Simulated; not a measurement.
**V_B (+1) in a 36-atom cell of BP (F-43m)**

Wanted: the geometry of V_B at charge +1 in BP (F-43m), and the states that it brings. We take a cell of 36 host atoms with 1 B taken out.

Method: plane-wave PAW DFT, r2SCAN; relaxation and single points of a defect supercell at fixed charge in a uniform background.

## 1. Starting point

The cell holds 35 atoms: 17 B and 18 P. Its edges and angles: a = 6.415 Å, b = 9.623 Å, c = 9.623 Å, α = 60.0°, β = 60.0°, γ = 60.0°. It derives from BP (space group F-43m). Nearest the centre at fractional (0.500, 0.333, 0.667): P4 at 1.96 Å, P22 at 1.96 Å, P6 at 1.96 Å, P10 at 1.96 Å, B9 at 3.21 Å, B11 at 3.21 Å, B32 at 3.21 Å, B5 at 3.21 Å. The cell carries charge +1.

As a file:

```xyz
35
Lattice="0.0000 4.5364 4.5364 6.8046 0.0000 6.8046 6.8046 6.8046 0.0000" Properties=species:S:1:pos:R:3 pbc="T T T"
B     0.0000    0.0000    0.0000
P     3.4023    3.4023    3.4023
B     2.2682    2.2682    0.0000
P     5.6705    5.6705    3.4023
B     4.5364    4.5364    0.0000
P     7.9386    7.9386    3.4023
B     2.2682    0.0000    2.2682
P     5.6705    3.4023    5.6705
B     4.5364    2.2682    2.2682
P     7.9386    5.6705    5.6705
B     6.8046    4.5364    2.2682
P    10.2068    7.9386    5.6705
B     4.5364    0.0000    4.5364
P     7.9386    3.4023    7.9386
B     6.8046    2.2682    4.5364
P    10.2068    5.6705    7.9386
B     9.0727    4.5364    4.5364
P    12.4750    7.9386    7.9386
B     0.0000    2.2682    2.2682
P     3.4023    5.6705    5.6705
B     2.2682    4.5364    2.2682
P     5.6705    7.9386    5.6705
B     4.5364    6.8046    2.2682
P     7.9386   10.2068    5.6705
B     2.2682    2.2682    4.5364
P     5.6705    5.6705    7.9386
B     4.5364    4.5364    4.5364
P     7.9386    7.9386    7.9386
P    10.2068   10.2068    7.9386
B     4.5364    2.2682    6.8046
P     7.9386    5.6705   10.2068
B     6.8046    4.5364    6.8046
P    10.2068    7.9386   10.2068
B     9.0727    6.8046    6.8046
P    12.4750   10.2068   10.2068
```

Known beforehand: the electronic dielectric constant, 9.31, and the static one, 9.42, computed on the host (DFPT, PBEsol, on the r2SCAN cell), and a cell off the functional's own equilibrium shifts the ionic part.

The cell's shortest repeat is 6.4 Å.

## 2. Geometry, r2SCAN

Each atom starts 0.05 Å or so off its site in a random direction: a symmetric start keeps its symmetry, and would miss off-centre moves and Jahn–Teller distortions. Forces are taken at one point at (¼, ¼, ¼). The cell holds 1 electron fewer than the neutral one, with a uniform background that keeps it neutral on the whole.

The input, qp1.relax/input.yaml:

```yaml
crystal:
  lattice:
    - [0.0, 2.26818541, 2.26818541]
    - [2.26818541, 0.0, 2.26818541]
    - [2.26818541, 2.26818541, 0.0]
  atoms:
    - { symbol: B, position: [0.0, 0.0, 0.0] }
    - { symbol: P, position: [0.75, 0.75, 0.75] }
  supercell: [2, 3, 3]
  defects: [{ vacancy: 28 }]
total_charge: 1
basis:
  ecutwfc: 500
  xc_grid: 2
hamiltonian:
  xc: r2scan
  pseudopotentials: { kind: paw, paw: { folder: soft_1 } }
kpoints:
  mp_grid: { grid: [1, 1, 1], shift: [0.25, 0.25, 0.25] }
scf:
  occupations: { method: fixed }
  max_iter: 60
output:
  forces: true
  charged_corrections: { epsilon: 9.31, static_epsilon: 9.42 }
relax:
  f_tol: 0.02
  max_steps: 80
  random_displacement: { amplitude: 0.05, seed: 4729 }
checkpoint:
  write: "../qp1.relax.run"
  compress: false
  write_wavefunctions: true
  write_every: 100000
```

On the command line:

```
dft run input.yaml --threads 8 --pin off --max-ram 15073MiB --backend cpu --events-out ev --progress --plain --runs-dir out
```

Numbers of over 12 decimals in the logs are rounded to 6 here.

What it wrote:

```text
[... repeated set-up lines and file paths are left out, and long positions are rounded to six places ...]
Engine: dft, x86_64-unknown-linux-gnu
Pseudopotentials: kind: paw
Pseudopotential: B, paw, valence charge 3, recommended cutoff 500 eV (meta_gga), soft_1/B.paw
Pseudopotential: P, paw, valence charge 5, recommended cutoff 500 eV (meta_gga), soft_1/P.paw
Functional definition: r2SCAN
  parameter k0 = 0.174
  parameter k1 = 0.065
  parameter a1 = 4.9479
  exchange = r2scan_x(k0 = k0, k1 = k1, a1 = a1)
  correlation = r2scan_c
Crystal: 35 atoms, lattice volume = 420.086 Å³
Basis set: ecut = 500 eV, 10687 PW (Γ), exchange–correlation on 96×144×144 points (8 copies of the dense FFT grid, shifted against one another)
Bands: 105, of which v1, the nominal top of the filled ones, is band 70 counted from 1 (69 counted from 0)
Symmetry: 1 space group operations
k-points: 1
Non-local potential: B, projectors of the file, l = 0: 2, l = 1: 2, l = 2: 1
Non-local potential: P, projectors of the file, l = 0: 2, l = 1: 2, l = 2: 1
PAW form: soft (Blöchl's): semilocal exchange-correlation on the pseudo side does not see the compensation charge
PAW frozen core: B, regenerated for the run's functional (the file was generated under x = pbe(κ = 0.804, μ = 0.219515), c = pbe(β = 0.066725))
PAW frozen core: P, regenerated for the run's functional (the file was generated under x = pbe(κ = 0.804, μ = 0.219515), c = pbe(β = 0.066725))
PAW one-centre angular grid: B, 302 points (default); XC on 223 of its mesh's 2233 points in the sphere
PAW one-centre angular grid: P, 302 points (default); XC on 160 Gauss nodes
Initial density: superposition of atomic densities (chi_scale 0.1, normalization cell, long waves kept (reshape's long-wave potential 0.02 eV rms))
Initial wavefunctions: pseudopotential atomic-orbital guess
Functional: x = r2scan, c = r2scan; τ floored in thin density (d = 2e-4 eV/Å³)
SCF iter   1: F=—  HF=-16354.823467 eV  |F-HF|=—  |Δ(HF+E_count)|=         —  Δρ=8.55e-2  dr2=3.68e1  dr2_τ=3.66e0  ethr=3.10e-3  ⟨swp⟩=5.0  Hψ=395  notcnv=0  defer=33
preconditioner: auto → Resta (q_TF=auto, 2.272 Å⁻¹)  ε∞=4.5  [insulator: Δε(μ)=0.378 eV  Ē_g=11.390 eV  n_scr=82 (ndim 8)  ℏωp=21.4 eV  f_vac=0.000  ε∞_Penn≈4.5]
SCF iter   2: F=—  HF=-16347.710543 eV  |F-HF|=—  |Δ(HF+E_count)|=    7.11e0  Δρ=4.10e-2  dr2=6.91e0  dr2_τ=1.74e-1  ethr=3.10e-3  ⟨swp⟩=3.0  Hψ=186  notcnv=0  defer=33
SCF iter   3: F=—  HF=-16347.207267 eV  |F-HF|=—  |Δ(HF+E_count)|=   5.03e-1  Δρ=1.85e-2  dr2=2.59e0  dr2_τ=4.30e-2  ethr=3.10e-3  ⟨swp⟩=2.0  Hψ=125  notcnv=0  defer=33
SCF iter   4: F=—  HF=-16347.253283 eV  |F-HF|=—  |Δ(HF+E_count)|=   4.60e-2  Δρ=1.13e-2  dr2=1.09e0  dr2_τ=2.23e-2  ethr=1.85e-3  ⟨swp⟩=3.0  Hψ=97  notcnv=0  defer=33
SCF iter   5: F=—  HF=-16347.186237 eV  |F-HF|=—  |Δ(HF+E_count)|=   6.70e-2  Δρ=8.10e-3  dr2=5.57e-1  dr2_τ=2.52e-3  ethr=7.79e-4  ⟨swp⟩=2.0  Hψ=115  notcnv=0  defer=33
SCF iter   6: F=—  HF=-16347.126092 eV  |F-HF|=—  |Δ(HF+E_count)|=   6.01e-2  Δρ=5.52e-3  dr2=2.57e-1  dr2_τ=1.41e-3  ethr=3.98e-4  ⟨swp⟩=2.0  Hψ=79  notcnv=0  defer=33
SCF iter   7: F=—  HF=-16347.092063 eV  |F-HF|=—  |Δ(HF+E_count)|=   3.40e-2  Δρ=1.89e-3  dr2=3.55e-2  dr2_τ=3.20e-4  ethr=1.83e-4  ⟨swp⟩=3.0  Hψ=93  notcnv=0  defer=33
SCF iter   8: F=—  HF=-16347.092401 eV  |F-HF|=—  |Δ(HF+E_count)|=   3.39e-4  Δρ=3.20e-3  dr2=9.72e-2  dr2_τ=7.57e-4  ethr=2.54e-5  ⟨swp⟩=4.0  Hψ=183  notcnv=0  defer=33  recentre
SCF iter   9: F=—  HF=-16347.089975 eV  |F-HF|=—  |Δ(HF+E_count)|=   2.43e-3  Δρ=1.45e-3  dr2=2.00e-2  dr2_τ=1.01e-4  ethr=2.54e-5  ⟨swp⟩=3.0  Hψ=82  notcnv=0  defer=33
SCF iter  10: F=—  HF=-16347.089137 eV  |F-HF|=—  |Δ(HF+E_count)|=   8.38e-4  Δρ=3.07e-4  dr2=8.68e-4  dr2_τ=2.65e-6  ethr=1.43e-5  ⟨swp⟩=1.0  Hψ=78  notcnv=0  defer=33
SCF iter  11: F=—  HF=-16347.089051 eV  |F-HF|=—  |Δ(HF+E_count)|=   8.58e-5  Δρ=2.03e-4  dr2=4.06e-4  dr2_τ=3.25e-6  ethr=6.20e-7  ⟨swp⟩=2.0  Hψ=134  notcnv=0  defer=33
SCF iter  12: F=—  HF=-16347.089045 eV  |F-HF|=—  |Δ(HF+E_count)|=   6.63e-6  Δρ=1.50e-4  dr2=1.94e-4  dr2_τ=1.60e-6  ethr=2.90e-7  ⟨swp⟩=2.0  Hψ=79  notcnv=0  defer=33
SCF iter  13: F=-16347.089036 eV  HF=-16347.089038 eV  |F-HF|=2.82e-6  |Δ(HF+E_count)|=   6.32e-6  Δρ=2.39e-5  dr2=4.69e-6  dr2_τ=2.50e-7  ethr=7.14e-9  ⟨swp⟩=4.0  Hψ=335  notcnv=0
SCF 1 converged in 13 iterations: F = -16347.089036 eV  dr2 = 4.69e-6
  greatest PAW one-centre occupation: 0.779 electrons in one spin orbital (limit 2), on the P atom at site 21 (counted from 0), in its partial waves of l = 0
relax step   1: F+E_penalty+E_count = -16347.08903552 eV  Δ(F+E_penalty+E_count) = +0.000e0 eV  max|allowed force component| = 1.759e0 eV/Å  Δτ_max = 0.0000 Å  (13 SCF iters, dr2 threshold 1.00e-5 eV, accepted)
[... the SCF cycles and remarks between the steps are left out from here to the last step ...]
relax step   2: F+E_penalty+E_count = -16348.05904103 eV  Δ(F+E_penalty+E_count) = -9.700e-1 eV  max|allowed force component| = 1.213e0 eV/Å  Δτ_max = 0.1037 Å  (6 SCF iters, dr2 threshold 1.00e-4 eV, accepted)
relax step   3: F+E_penalty+E_count = -16348.32506723 eV  Δ(F+E_penalty+E_count) = -2.660e-1 eV  max|allowed force component| = 4.792e-1 eV/Å  Δτ_max = 0.1095 Å  (5 SCF iters, dr2 threshold 9.19e-5 eV, accepted)
relax step   4: F+E_penalty+E_count = -16348.28171601 eV  Δ(F+E_penalty+E_count) = +4.335e-2 eV  max|allowed force component| = 7.214e-1 eV/Å  Δτ_max = 0.1119 Å  (6 SCF iters, dr2 threshold 3.58e-5 eV, rejected (line search))
relax step   5: F+E_penalty+E_count = -16348.37435322 eV  Δ(F+E_penalty+E_count) = -4.929e-2 eV  max|allowed force component| = 1.734e-1 eV/Å  Δτ_max = 0.0549 Å  (8 SCF iters, accepted)
relax step   6: F+E_penalty+E_count = -16348.39861451 eV  Δ(F+E_penalty+E_count) = -2.426e-2 eV  max|allowed force component| = 2.251e-1 eV/Å  Δτ_max = 0.0498 Å  (6 SCF iters, dr2 threshold 3.93e-6 eV, accepted)
relax step   7: F+E_penalty+E_count = -16348.41771958 eV  Δ(F+E_penalty+E_count) = -1.911e-2 eV  max|allowed force component| = 1.055e0 eV/Å  Δτ_max = 0.1463 Å  (6 SCF iters, dr2 threshold 6.63e-6 eV, accepted)
relax step   8: F+E_penalty+E_count = -16348.46771625 eV  Δ(F+E_penalty+E_count) = -5.000e-2 eV  max|allowed force component| = 5.606e-1 eV/Å  Δτ_max = 0.0448 Å  (4 SCF iters, dr2 threshold 1.00e-4 eV, accepted)
relax step   9: F+E_penalty+E_count = -16348.53352496 eV  Δ(F+E_penalty+E_count) = -6.581e-2 eV  max|allowed force component| = 2.130e-1 eV/Å  Δτ_max = 0.1333 Å  (5 SCF iters, dr2 threshold 8.88e-5 eV, accepted)
[...]
SCF iter   4: F=—  HF=-16348.559535 eV  |F-HF|=—  |Δ(HF+E_count)|=   7.07e-7  Δρ=5.93e-6  dr2=1.39e-7  dr2_τ=4.71e-9  ethr=1.94e-9  ⟨swp⟩=3.0  Hψ=170  notcnv=0  defer=33
SCF iter   5: F=-16348.559535 eV  HF=-16348.559535 eV  |F-HF|=1.74e-9  |Δ(HF+E_count)|=   5.62e-8  Δρ=1.45e-6  dr2=1.34e-8  dr2_τ=6.32e-10  ethr=7.14e-11  ⟨swp⟩=5.0  Hψ=322  notcnv=0
SCF 13 converged in 5 iterations: F = -16348.559535 eV  dr2 = 1.34e-8
relax step  13: F+E_penalty+E_count = -16348.55953544 eV  Δ(F+E_penalty+E_count) = -6.066e-4 eV  max|allowed force component| = 9.893e-3 eV/Å  Δτ_max = 0.0064 Å  (5 SCF iters, accepted)
NSCF: frozen V_eff on 1 k-points
the band table was solved once a step of the walk had ended and its energy, with any forces and stress, was formed, with the checks that follow a solve (687 applications of the Hamiltonian). They found nothing against the state; [...]
iter 1 solved again at ethr=9.62e-12 eV; its pass at ethr=3.10e-3 eV (dr2=1.35e-8 eV) is discarded
SCF iter   1: F=—  HF=-16348.559535 eV  |F-HF|=—  |Δ(HF+E_count)|=         —  Δρ=1.45e-6  dr2=1.35e-8  dr2_τ=6.33e-10  ethr=9.62e-12  ⟨swp⟩=1.0  Hψ=293  notcnv=0
SCF iter   2: F=-16348.559535 eV  HF=-16348.559535 eV  |F-HF|=1.62e-9  |Δ(HF+E_count)|=   1.68e-9  Δρ=8.48e-7  dr2=3.17e-9  dr2_τ=5.80e-11  ethr=9.62e-12  ⟨swp⟩=4.0  Hψ=229  notcnv=0
SCF 14 converged in 2 iterations: F = -16348.559535 eV  dr2 = 3.17e-9
NSCF: frozen V_eff on 1 k-points
the band table was solved once a step of the walk had ended and its energy, with any forces and stress, was formed, with the checks that follow a solve (441 applications of the Hamiltonian). They found nothing against the state; [...]
SCF converged after 2 iterations
Free energy (F): -16348.559535 eV
Harris-Foulkes:  -16348.559535 eV  (|F-HF|=1.62e-9)
Internal energy: -16348.559535 eV  (E = F + TS)
E sigma→0 (E₀):  -16348.559535 eV
Fermi energy:    8.657524 eV
--- Per-component energies (eV) ---
  E_band       = 292.589191
  E_kinetic    = 2102.762156
  E_local      = -1248.028574  (includes V_loc(G=0)·N_el)
  E_nonlocal   = 689.560977
  E_hartree    = 372.053012
  E_xc         = -1781.218383
  E_vxc        = -1901.172227  (∫ρ·V_xc dr)
  E_paw        = -11541.112725  (= ΣΔE_a)
  E_vpaw       = -181.079277  (= ΣTr[D̂ρ^β])
  E_aug_tail   = 0.000004  (compensation charges beyond the density's cutoff)
  E_vtau       = 86.440048  (kinetic-family band-sum trace: ∫τ·v_τ [+ j·A + Jᵃ·Aᵃ] dr)
  E_ewald      = -4940.627324
  E_core_change = -1.948678  (= ΣΔE_core)
  E_smearing   = -0.000000  (= −TS)
  E_closure    = -0.000000  (closes the sum)
  E_deformation_potential = 15.923105  (in the stress; not in F)
  Σ components = -16348.559535   (vs F -16348.559535, Δ=0.00e0)
--- Forces (eV/Å), atoms counted from 1 ---
  atom   1  B      0.00097612    -0.00038128    -0.00076858
  atom   2  P      0.00054814    -0.00478592     0.00015048
  atom   3  B      0.00190368     0.00089182    -0.00067803
  atom   4  P      0.00495599    -0.00462217    -0.00378541
  atom   5  B     -0.00086559    -0.00098420    -0.00162189
  atom   6  P     -0.00141197    -0.00023083    -0.00475064
  atom   7  B     -0.00138066     0.00188570     0.00687362
  atom   8  P     -0.00446391    -0.00353457    -0.00161229
  atom   9  B     -0.00292784    -0.00143538     0.00160739
  atom  10  P     -0.00624505    -0.00544160     0.00074119
  atom  11  B      0.00396917     0.00735391     0.00760750
  atom  12  P      0.00390445    -0.00094871     0.00030736
  atom  13  B      0.00075140    -0.00135928    -0.00316235
  atom  14  P     -0.00394153    -0.00574919    -0.00384540
  atom  15  B      0.00189622     0.00193799    -0.00335326
  atom  16  P     -0.00044689     0.00535116    -0.00206850
  atom  17  B     -0.00078945     0.00827641     0.00482916
  atom  18  P     -0.00024136    -0.00397316    -0.00425692
  atom  19  B      0.00740656    -0.00476519     0.00423825
  atom  20  P     -0.00527261    -0.00089897    -0.00081847
  atom  21  B      0.00102297    -0.00106661    -0.00026363
  atom  22  P      0.00422875     0.00422474     0.00989761
  atom  23  B      0.00602241     0.00015093     0.00242269
  atom  24  P     -0.00218992    -0.00084500     0.00312398
  atom  25  B     -0.00032374    -0.00488197    -0.00106945
  atom  26  P     -0.00905058     0.00573431     0.00076897
  atom  27  B      0.00583072     0.00191792    -0.00373546
  atom  28  P     -0.00125992     0.00023177    -0.00092532
  atom  29  P      0.00091573    -0.00198517    -0.00118905
  atom  30  B     -0.00075348     0.00204506    -0.00076547
  atom  31  P     -0.00052164     0.00464921     0.00356953
  atom  32  B      0.00794490     0.00501110    -0.00150323
  atom  33  P     -0.00539893    -0.00442953    -0.00485607
  atom  34  B      0.00012353    -0.00118467    -0.00605817
  atom  35  P     -0.00632199     0.00408383     0.00521560
  max |Σ_I F_I| component: 1.41e-3 eV/Å
--- Charged-cell corrections in eV (Makov–Payne, q = +1.000 e, ε = 9.420) ---
  F (periodic)     = -16348.559535  (uncorrected; the corrections below are reported, never added to it)
  E_corr1          = +0.286189  (monopole, q²α_M/2εL)
  F Makov-Payne    = -16348.273347  (F + E_corr1; no measured alignment; for a localised charge, not one spread in a band: unchecked)
  no potential alignment in this run, which stands beside a crystal: run the host's input off dft write-host-input, and read the two finished runs by dft place-levels (neither reads a slab, a wire or a sheet, whose cell leaves a vacuum)
--- Band table (eV) ---
  k-point 0: bands = ["-7.1910", "-5.8483", "-5.2998", "-5.2422", [... 97 left out ...] "14.7421", "14.8264", "14.9612", "14.9802"]
--- Relaxed structure (13 steps of the walk, 11 accepted, 0 SCFs on fresh bases) ---
  F+E_penalty+E_count = -16348.55953544 eV   max|allowed force component| = 9.893e-3 eV/Å
  atoms:
    - { symbol: B, position: [-0.001908, 0.003585, 0.001868] }
    - { symbol: P, position: [0.379495, 0.250017, 0.239127] }
    - { symbol: B, position: [-0.002324, 0.002154, 0.335145] }
    - { symbol: P, position: [0.337623, 0.234388, 0.567406] }
    - { symbol: B, position: [0.006518, -0.002899, 0.669837] }
    - { symbol: P, position: [0.369087, 0.256849, 0.915156] }
    - { symbol: B, position: [-0.001637, 0.337829, 0.004523] }
    - { symbol: P, position: [0.373240, 0.582816, 0.249942] }
    - { symbol: B, position: [0.006466, 0.336822, 0.330170] }
    - { symbol: P, position: [0.369022, 0.582156, 0.589913] }
    - { symbol: B, position: [-0.011035, 0.348949, 0.681985] }
    - { symbol: P, position: [0.373202, 0.584522, 0.917554] }
    - { symbol: B, position: [-0.003116, 0.670055, 0.003069] }
    - { symbol: P, position: [0.372171, 0.917444, 0.250469] }
    - { symbol: B, position: [-0.001944, 0.668903, 0.336576] }
    - { symbol: P, position: [0.379492, 0.906105, 0.583011] }
    - { symbol: B, position: [-0.001690, 0.671487, 0.670871] }
    - { symbol: P, position: [0.373310, 0.916911, 0.915794] }
    - { symbol: B, position: [0.501820, 0.004625, -0.009018] }
    - { symbol: P, position: [0.872971, 0.250193, 0.256252] }
    - { symbol: B, position: [0.499486, -0.000496, 0.332511] }
    - { symbol: P, position: [0.965503, 0.237568, 0.570647] }
    - { symbol: B, position: [0.497047, -0.007015, 0.668166] }
    - { symbol: P, position: [0.875411, 0.251916, 0.922977] }
    - { symbol: B, position: [0.498647, 0.336411, -0.005924] }
    - { symbol: P, position: [0.875320, 0.584621, 0.251948] }
    - { symbol: B, position: [0.497033, 0.335191, 0.326000] }
    - { symbol: P, position: [0.875425, 0.589941, 0.584926] }
    - { symbol: P, position: [0.870957, 0.587168, 0.920209] }
    - { symbol: B, position: [0.495660, 0.669131, 0.002141] }
    - { symbol: P, position: [0.875704, 0.917259, 0.250236] }
    - { symbol: B, position: [0.501753, 0.657951, 0.337693] }
    - { symbol: P, position: [0.873013, 0.923225, 0.583190] }
    - { symbol: B, position: [0.498659, 0.661052, 0.669436] }
    - { symbol: P, position: [0.875365, 0.918916, 0.917608] }
```

It took 17 s on 8 threads of Intel Xeon 6975P-C (Granite Rapids), shared host; peak memory 0.88 GiB.

The steps of the relaxation:

| step | energy less that of the first step (eV) | largest force component (eV/Å) |
| --- | --- | --- |
| 1 | 0.0000 | 1.7592 |
| 2 | -0.9700 | 1.2129 |
| 3 | -1.2360 | 0.4792 |
| 4 | -1.1927 | 0.7214 |
| 5 | -1.2853 | 0.1734 |
| 6 | -1.3096 | 0.2251 |
| 7 | -1.3287 | 1.0548 |
| 8 | -1.3787 | 0.5606 |
| 9 | -1.4445 | 0.2130 |
| 10 | -1.3654 | 0.7947 |
| 11 | -1.4647 | 0.0967 |
| 12 | -1.4699 | 0.0413 |
| 13 | -1.4705 | 0.0099 |

Relaxation steps 4, 10 were tried and not accepted.

The atoms that moved most (Å, from the sites as typed, ahead of the random displacement, the mean shift of all atoms taken out):

| atom | dx | dy | dz | length |
| --- | --- | --- | --- | --- |
| P22 | -0.176 | 0.321 | 0.320 | 0.486 |
| P4 | -0.220 | -0.282 | -0.282 | 0.455 |
| B11 | 0.205 | 0.051 | 0.050 | 0.217 |
| P16 | -0.079 | 0.015 | -0.057 | 0.099 |
| P2 | -0.079 | -0.057 | 0.015 | 0.099 |
| B23 | -0.043 | -0.007 | -0.067 | 0.080 |
| B27 | -0.043 | -0.067 | -0.007 | 0.080 |
| B32 | -0.035 | 0.034 | -0.057 | 0.075 |

The relaxed structure:

```xyz
35
Lattice="0.0000 4.5364 4.5364 6.8046 0.0000 6.8046 6.8046 6.8046 0.0000" Properties=species:S:1:pos:R:3 pbc="T T T"
B     0.0371    0.0041    0.0157
P     3.3284    3.3487    3.4228
B     2.2952    2.2700    0.0041
P     5.4558    5.3925    3.1265
B     4.5382    4.5875    0.0098
P     7.9750    7.9015    3.4221
B     2.3296    0.0234    2.2914
P     5.6665    3.3939    5.6590
B     4.5386    2.2760    2.3213
P     7.9754    5.6881    5.6353
B     7.0150    4.5905    2.3244
P    10.2210    7.9365    5.6704
B     4.5803    0.0067    4.5453
P     7.9471    3.3926    7.9311
B     6.8418    2.2814    4.5428
P    10.1328    5.6886    7.8872
B     9.1342    4.5573    4.5615
P    12.4707    7.9250    7.9326
B    -0.0299    2.2151    2.3079
P     3.4461    5.7038    5.6626
B     2.2592    4.5284    2.2625
P     5.4995    8.2629    5.9964
B     4.4988    6.8014    2.2071
P     7.9946   10.2516    5.6854
B     2.2488    2.2217    4.5512
P     5.6925    5.6852    7.9489
B     4.4991    4.4730    4.5356
P     7.9945    7.9514    7.9855
P    10.2570   10.2126    7.9464
B     4.5677    2.2631    6.8016
P     7.9443    5.6753   10.2141
B     6.7749    4.5740    6.7532
P    10.2505    7.9287   10.2424
B     9.0534    6.8173    6.7603
P    12.4967   10.2149   10.2238
```

The largest force component ends at 0.0099 eV/Å, within the tolerance of 0.02 eV/Å. The energy fell by 1.47 eV, counted from the randomly displaced start.

The atoms nearest to the centre after the run:

| atom | distance (Å) |
| --- | --- |
| P6 | 1.953 |
| P10 | 1.956 |
| P4 | 2.408 |
| P22 | 2.442 |
| B11 | 3.137 |
| B19 | 3.142 |
| B32 | 3.145 |
| B25 | 3.161 |
| B34 | 3.163 |

Among the atoms that came to bonding distance: P22–P4 2.36 Å (from 3.21).

(Continued in part 2 of 2.)

[Logs are printed without paths, hosts, clocks, repeated set-up lines and the standing remarks that a program may print on its own settings, such as how far it seeks lower states.]

[Hosts, paths, dates, database ids (printed as entryN), source tags and the programs' standing remarks are cut or masked in the printed files.]

[A defect's name tells the site on which it was built; relaxed atoms can leave that site.]

[For some hosts the program warned that the k-mesh of the response run may be too coarse for force constants and the static dielectric constant; such warnings are not shown here.]
